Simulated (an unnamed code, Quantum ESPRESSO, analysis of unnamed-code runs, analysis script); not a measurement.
# H_i in Li2O (Fm-3m): levels and formation energies (Quantum ESPRESSO)

Aim: transition levels and formation energies of H_i in Li2O (Fm-3m), from a cell of 81 host atoms with 1 H put in.

Program: Quantum ESPRESSO 7.5. Level of theory: Quantum ESPRESSO plane-wave DFT, PBEsol, GBRV 1.5 PBEsol potentials. Results are calculated unless marked as measured.

## Step 1: Set-up

The cell holds 82 atoms: 54 Li, 27 O and 1 H. Its edges and angles: a = 9.719 Å, b = 9.719 Å, c = 9.719 Å, α = 60.0°, β = 60.0°, γ = 60.0°. It derives from Li2O (space group Fm-3m). Nearest the centre at fractional (0.625, 0.292, 0.625): H82 at 0.00 Å, O72 at 0.99 Å, Li31 at 0.99 Å, Li68 at 1.90 Å, Li44 at 1.90 Å, Li62 at 1.90 Å, Li40 at 2.50 Å, Li34 at 2.50 Å.

Coordinates:

```
CELL_PARAMETERS angstrom
0.00000 6.87259 6.87259
6.87259 0.00000 6.87259
6.87259 6.87259 0.00000
ATOMIC_POSITIONS crystal
Li 0.25000 0.25000 0.25000
Li 0.08333 0.08333 0.08333
O 0.00000 0.00000 0.00000
Li 0.25000 0.25000 0.58333
Li 0.08333 0.08333 0.41667
O 0.00000 0.00000 0.33333
Li 0.25000 0.25000 0.91667
Li 0.08333 0.08333 0.75000
O 0.00000 0.00000 0.66667
Li 0.25000 0.58333 0.25000
Li 0.08333 0.41667 0.08333
O 0.00000 0.33333 0.00000
Li 0.25000 0.58333 0.58333
Li 0.08333 0.41667 0.41667
O 0.00000 0.33333 0.33333
Li 0.25000 0.58333 0.91667
Li 0.08333 0.41667 0.75000
O 0.00000 0.33333 0.66667
Li 0.25000 0.91667 0.25000
Li 0.08333 0.75000 0.08333
O 0.00000 0.66667 0.00000
Li 0.25000 0.91667 0.58333
Li 0.08333 0.75000 0.41667
O 0.00000 0.66667 0.33333
Li 0.25000 0.91667 0.91667
Li 0.08333 0.75000 0.75000
O 0.00000 0.66667 0.66667
Li 0.58333 0.25000 0.25000
Li 0.41667 0.08333 0.08333
O 0.33333 0.00000 0.00000
Li 0.58333 0.25000 0.58333
Li 0.41667 0.08333 0.41667
O 0.33333 0.00000 0.33333
Li 0.58333 0.25000 0.91667
Li 0.41667 0.08333 0.75000
O 0.33333 0.00000 0.66667
Li 0.58333 0.58333 0.25000
Li 0.41667 0.41667 0.08333
O 0.33333 0.33333 0.00000
Li 0.58333 0.58333 0.58333
Li 0.41667 0.41667 0.41667
O 0.33333 0.33333 0.33333
Li 0.58333 0.58333 0.91667
Li 0.41667 0.41667 0.75000
O 0.33333 0.33333 0.66667
Li 0.58333 0.91667 0.25000
Li 0.41667 0.75000 0.08333
O 0.33333 0.66667 0.00000
Li 0.58333 0.91667 0.58333
Li 0.41667 0.75000 0.41667
O 0.33333 0.66667 0.33333
Li 0.58333 0.91667 0.91667
Li 0.41667 0.75000 0.75000
O 0.33333 0.66667 0.66667
Li 0.91667 0.25000 0.25000
Li 0.75000 0.08333 0.08333
O 0.66667 0.00000 0.00000
Li 0.91667 0.25000 0.58333
Li 0.75000 0.08333 0.41667
O 0.66667 0.00000 0.33333
Li 0.91667 0.25000 0.91667
Li 0.75000 0.08333 0.75000
O 0.66667 0.00000 0.66667
Li 0.91667 0.58333 0.25000
Li 0.75000 0.41667 0.08333
O 0.66667 0.33333 0.00000
Li 0.91667 0.58333 0.58333
Li 0.75000 0.41667 0.41667
O 0.66667 0.33333 0.33333
Li 0.91667 0.58333 0.91667
Li 0.75000 0.41667 0.75000
O 0.66667 0.33333 0.66667
Li 0.91667 0.91667 0.25000
Li 0.75000 0.75000 0.08333
O 0.66667 0.66667 0.00000
Li 0.91667 0.91667 0.58333
Li 0.75000 0.75000 0.41667
O 0.66667 0.66667 0.33333
Li 0.91667 0.91667 0.91667
Li 0.75000 0.75000 0.75000
O 0.66667 0.66667 0.66667
H 0.62500 0.29167 0.62500
```

Screening for the image-charge correction: ε∞ = 2.94, ε0 = 7.43, from a response run on this crystal (DFPT, PBEsol, ph.x of Quantum ESPRESSO) at that run's own cell.

The cell's shortest repeat is 9.7 Å.

## Step 2: Quantum ESPRESSO: the charge states

Each charge needs its own total energy at its own relaxed structure. Quantum ESPRESSO starts from the structures that the unnamed code relaxed in the same cell. A uniform background keeps charged cells neutral.

Method: Quantum ESPRESSO plane-wave DFT, PBEsol, GBRV 1.5 PBEsol potentials. One state in full; the table below says how the others differ.

pw.in reads:

```
&CONTROL
  calculation = 'relax'
  prefix = 'pwscf'
  outdir = './tmp'
  pseudo_dir = './pseudo'
  tprnfor = .true.
  disk_io = 'low'
  nstep = 70
  forc_conv_thr = 0.00078
  etot_conv_thr = 0.0001
/
&SYSTEM
  ibrav = 0
  nat = 82
  ntyp = 3
  ecutwfc = 40
  ecutrho = 324
  nbnd = 167
  occupations = 'fixed'
  tot_charge = -1
  nosym = .true.
/
&ELECTRONS
  conv_thr = 8d-08
  electron_maxstep = 100
  mixing_beta = 0.5
/
&IONS
  ion_dynamics = 'bfgs'
/
ATOMIC_SPECIES
Li     6.9400 li_pbesol_v1.4.uspp.F.UPF
O     15.9990 o_pbesol_v1.2.uspp.F.UPF
H      1.0080 h_pbesol_v1.4.uspp.F.UPF
CELL_PARAMETERS angstrom
   0.0000000000    6.8725859232    6.8725859232
   6.8725859232    0.0000000000    6.8725859232
   6.8725859232    6.8725859232    0.0000000000
ATOMIC_POSITIONS crystal
Li     0.2515191688    0.2518163322    0.2467756039
Li     0.0854142734    0.0847656479    0.0805811417
[... 28 atom lines left out ...]
Li     0.5811379095    0.2477860299    0.5913626956
[... 2 atom lines left out ...]
Li     0.5816425670    0.2483260148    0.9100545263
[... 5 atom lines left out ...]
Li     0.5852436888    0.5848122828    0.5803875748
[... 3 atom lines left out ...]
Li     0.4221299760    0.4076219808    0.7506896498
O      0.3249744431    0.3450345495    0.6538269893
[... 12 atom lines left out ...]
Li     0.9182343878    0.2518291881    0.5803640223
[... 3 atom lines left out ...]
Li     0.7410093613    0.0886795885    0.7507324361
O      0.6783746647   -0.0084045669    0.6538377429
[... 4 atom lines left out ...]
Li     0.7518650948    0.4184690448    0.4140648375
O      0.6683910168    0.3350070004    0.3302325802
[... 2 atom lines left out ...]
O      0.6783496154    0.3450607614    0.6538683463
[... 9 atom lines left out ...]
H      0.5019331518    0.1685645800    0.8300690084
K_POINTS crystal
1
0.25 0.25 0.25 1.0
```

pp_potential.in reads:

```
&INPUTPP
  prefix = 'pwscf'
  outdir = './tmp'
  filplot = 'potential.dat'
  plot_num = 11
/
&PLOT
  nfile = 1
  filepp(1) = 'potential.dat'
  iflag = 3
  output_format = 6
  fileout = 'potential.cube'
/
```

Started as:

```
$ OMP_NUM_THREADS=1 mpirun -n 4 pw.x -in pw.in > pw.out
$ OMP_NUM_THREADS=1 mpirun -n 4 pp.x -in pp_potential.in > pp_potential.out
```

The log of the run:

```text
[shortened: banners, details of potentials and solvers, and blank lines are left out]
     one sub-group per band group will be used
     scalapack distributed-memory algorithm (size of sub-group:  2*  2 procs)
     bravais-lattice index     =            0
     lattice parameter (alat)  =      18.3668  a.u.
     unit-cell volume          =    4381.1400 (a.u.)^3
     number of atoms/cell      =           82
     number of atomic types    =            3
     number of electrons       =       326.00
     number of Kohn-Sham states=          167
     kinetic-energy cutoff     =      40.0000  Ry
     charge density cutoff     =     324.0000  Ry
     scf convergence threshold =      8.0E-08
     mixing beta               =       0.5000
     number of iterations used =            8  plain     mixing
     energy convergence thresh.=      1.0E-04
     force convergence thresh. =      7.8E-04
     Exchange-correlation= SLA  PW   PSX  PSC
                           (   1   4  10   8   0   0   0)
     nstep                     =           70
     crystal axes: (cart. coord. in units of alat)
               a(1) = (   0.000000   0.707107   0.707107 )
               a(2) = (   0.707107   0.000000   0.707107 )
               a(3) = (   0.707107   0.707107   0.000000 )
     PseudoPot. # 1 for Li read from file:
     li_pbesol_v1.4.uspp.F.UPF
     Pseudo is Ultrasoft, Zval =  3.0
     PseudoPot. # 2 for O  read from file:
     o_pbesol_v1.2.uspp.F.UPF
     Pseudo is Ultrasoft + core correction, Zval =  6.0
[...]
PseudoPot. # 3 for H  read from file:
     h_pbesol_v1.4.uspp.F.UPF
     Pseudo is Ultrasoft, Zval =  1.0
     atomic species   valence    mass     pseudopotential
     Li                3.00     6.94000     Li( 1.00)
     O                 6.00    15.99900     O ( 1.00)
     H                 1.00     1.00800     H ( 1.00)
     No symmetry found
     site n.     atom                  positions (alat units)
         1        Li     tau(   1) = (   0.3525577   0.3523476   0.3559119  )
[...]
number of k points=     1
                       cart. coord. in units 2pi/alat
        k(    1) = (   0.1767767   0.1767767   0.1767767), wk =   2.0000000
     Dense  grid:   431263 G-vectors     FFT dimensions: ( 108, 108, 108)
     Smooth grid:   149509 G-vectors     FFT dimensions: (  75,  75,  75)
     starting charge     300.6563, renormalised to     326.0000
     Self-consistent Calculation
     iteration #  1     ecut=    40.00 Ry     beta= 0.50
     total energy              =   -1654.08181986 Ry
     estimated scf accuracy    <       2.87311362 Ry
     iteration #  2     ecut=    40.00 Ry     beta= 0.50
[...]
total energy              =   -1653.91788580 Ry
     estimated scf accuracy    <       0.00000027 Ry
     iteration # 12     ecut=    40.00 Ry     beta= 0.50
[...]
k = 0.1768 0.1768 0.1768 ( 18717 PWs)   bands (ev):
   -39.4653 -39.4462 -39.3991 -39.3883 -39.3877 -39.3847 -39.3723 -39.3585
[...]
highest occupied, lowest unoccupied level (ev):     4.5517    8.3278
!    total energy              =   -1653.91788580 Ry
     estimated scf accuracy    <       0.00000006 Ry
[...]
convergence has been achieved in  12 iterations
     Forces acting on atoms (cartesian axes, Ry/au):
     atom    1 type  1   force =     0.00006721    0.00013931   -0.00001785
[...]
Total force =     0.001630     Total SCF correction =     0.000197
[...]
bfgs converged in   1 scf cycles and   0 bfgs steps
[...]
End of BFGS Geometry Optimization
     Final energy             =   -1653.9178857974 Ry
[...]
ATOMIC_POSITIONS (crystal)
Li               0.2515191688        0.2518163322        0.2467756039
[...]
JOB DONE.
```

The job ended after 34 s (4 MPI ranks of AMD EPYC 9R45, shared host; peak memory 1.5 GiB).

The runs, on 4 MPI ranks of AMD EPYC 9R45, shared host:

```csv
charge,moment held (μB),k-points,occupations,outcome,force calls,largest force component (eV/Å),time
−1,no spin,"one point at (¼, ¼, ¼)",fixed,converged,1,0.013,34 s
+1,no spin,"one point at (¼, ¼, ¼)",0.01 eV wide,converged,4,0.012,76 s
0,1,"one point at (¼, ¼, ¼)",fixed,converged,1,0.012,71 s
```

## Step 3: Corrections and levels

A charged cell interacts with its periodic copies and the background. The energy of a point charge, screened by the host's static dielectric constant, removes the leading part. The potential at far atoms (Gaussian weight of 0.7 Å), less the host's and less the model's, gives a shift, which enters times the charge.

The host is the defect-free supercell at the same k-points; band edges come from the unit cell, dense mesh. Chemical potentials: H (H2 molecule), Li (bcc) and O (O2 molecule), in the same program.

Quantum ESPRESSO, by state, in eV:

```
charge  moment (μB)  energy over the host, electrons at the valence top  point-charge term  shift at far sites  its spread  correction
    −1            0                                             -11.547              0.323               0.089       0.046       0.235
    +1            0                                             -16.879              0.323              -0.027       0.060       0.296
     0            1                                             -13.409              0.000               0.019       0.008       0.000
```

Potentials at atomic sites for charge −1, some of the atoms:

| atom | distance from the model charge, at the starting site (Å) | potential less the host's (eV) | point-charge model (eV) |
| --- | --- | --- | --- |
| Li31 | 0.965 | 0.154 | 1.369 |
| Li34 | 2.424 | 0.145 | 0.191 |
| O63 | 2.582 | 0.083 | 0.146 |
| Li7 | 3.291 | 0.149 | 0.011 |
| O9 | 3.393 | 0.039 | -0.003 |
| O39 | 3.485 | 0.079 | -0.014 |
| Li16 | 4.079 | 0.019 | -0.075 |
| O51 | 4.099 | -0.034 | -0.077 |
| Li64 | 4.110 | -0.092 | -0.078 |
| Li38 | 4.388 | 0.017 | -0.087 |
| Li77 | 4.418 | -0.089 | -0.088 |
| O60 | 4.689 | -0.035 | -0.098 |
| Li26 | 4.956 | -0.064 | -0.089 |
| O75 | 5.202 | 0.042 | -0.101 |
| Li10 | 5.224 | -0.091 | -0.130 |
| Li23 | 5.463 | -0.090 | -0.121 |
| Li20 | 6.340 | -0.091 | -0.148 |

Levels between the charges obtained, the lowest state of each, in eV from the valence top:

```csv
level,corrected,uncorrected
(+1/0),3.173,3.470
(0/−1),2.097,1.862
```

Limit set by the element alone; other compounds of these elements are not counted. Chemical potentials from the elements' reference states: Li 0.00 eV, O -5.64 eV, H 0.00 eV. Formation energy by charge state (Li-rich; gap 4.89 eV):

```csv
charge,at valence top (eV),at conduction bottom (eV),correction included (eV)
+1,-0.99,3.90,0.30
0,2.18,2.18,0.00
−1,4.28,-0.61,0.23
```

Fermi level (eV), lowest formation energy (eV) and a bar from the least value:
```
     0.00      -0.99 
     0.44      -0.55 #####
     0.89      -0.10 ##########
     1.33       0.34 ###############
     1.78       0.79 ####################
     2.22       1.23 ##########################
     2.67       1.61 ##############################
     3.11       1.17 #########################
     3.56       0.72 ####################
     4.00       0.28 ###############
     4.45      -0.17 ##########
     4.89      -0.61 ####
```

Limit set by the element alone; other compounds of these elements are not counted. Chemical potentials from the elements' reference states: O 0.00 eV, Li -2.82 eV, H 0.00 eV. Formation energy by charge state (O-rich; gap 4.89 eV):

```
charge  at valence top (eV)  at conduction bottom (eV)  correction included (eV)
    +1                -0.99                       3.90                      0.30
     0                 2.18                       2.18                      0.00
    −1                 4.28                      -0.61                      0.23
```

| Fermi level (eV) | lowest formation energy (eV) |
| --- | --- |
| 0.00 | -0.99 |
| 0.44 | -0.55 |
| 0.89 | -0.10 |
| 1.33 | 0.34 |
| 1.78 | 0.79 |
| 2.22 | 1.23 |
| 2.67 | 1.61 |
| 3.11 | 1.17 |
| 3.56 | 0.72 |
| 4.00 | 0.28 |
| 4.45 | -0.17 |
| 4.89 | -0.61 |

## Step 4: Outcome

```yaml
gap_of_the_host: 4.89 eV
level_plus_1_minus_1: 2.64 eV above the valence top
formation_energy_at_charge_plus_1_fermi_level_at_the_valence_top_the_exchanged_atoms_from_their_elements: -0.99 eV
formation_energy_at_charge_0_fermi_level_at_the_valence_top_the_exchanged_atoms_from_their_elements: 2.18 eV
formation_energy_at_charge_minus_1_fermi_level_at_the_valence_top_the_exchanged_atoms_from_their_elements: 4.28 eV
```

**Reading.** With Quantum ESPRESSO, H_i has (+1/−1) at 2.64 eV above the valence top, in a gap of 4.89 eV (charges −1 to +1 were run). The largest correction, 0.296 eV at charge +1, is 0.323 eV from the point charge and -0.027 eV from the shift. The step into charge 0 lies higher than the step out of it, so by these energies that charge is never the lowest (negative-U order). The largest move off an ideal site is 0.9 Å at charge +1 and 1.9 Å at 0; each charge was relaxed from one start, so a lower structure may have been missed. The added atom ends up to 1.9 Å from its starting site, where the model charge stands; other sites weren't tried, so a charge may sit in a place that isn't its lowest. Under Li-rich conditions the lowest formation energy of the charges run is negative for Fermi levels from 0.00 to 0.99 eV and from 4.28 to 4.89 eV. Under O-rich conditions the lowest formation energy of the charges run is negative for Fermi levels from 0.00 to 0.99 eV and from 4.28 to 4.89 eV. The foreign element is taken from its own standard phase; compounds that it forms with the host's elements would lower its chemical potential, for oxides and fluorides by several eV, and raise these energies as much, so the negative values may come from the reference alone. The elemental reference is the H2 molecule, taken at 0 K, with no correction of the binding and no zero-point energy. Limits: one k-point off the zone centre stands for the whole zone; the host was not tested for a distortion of lower energy; PBEsol makes the gap too small and tends to spread out bound carriers.

[Logs are printed without paths, hosts, clocks, repeated set-up lines and the standing remarks that a program may print on its own settings, such as how far it seeks lower states.]

[Hosts, paths, dates, database ids (printed as entryN), source tags and the programs' standing remarks are cut or masked in the printed files.]

[Where a table of states has a column of steps, it counts the stored structures, which are thinned; the runs took as many ionic steps or more.]

[For some hosts the program warned that the k-mesh of the response run may be too coarse for force constants and the static dielectric constant; such warnings are not shown here.]
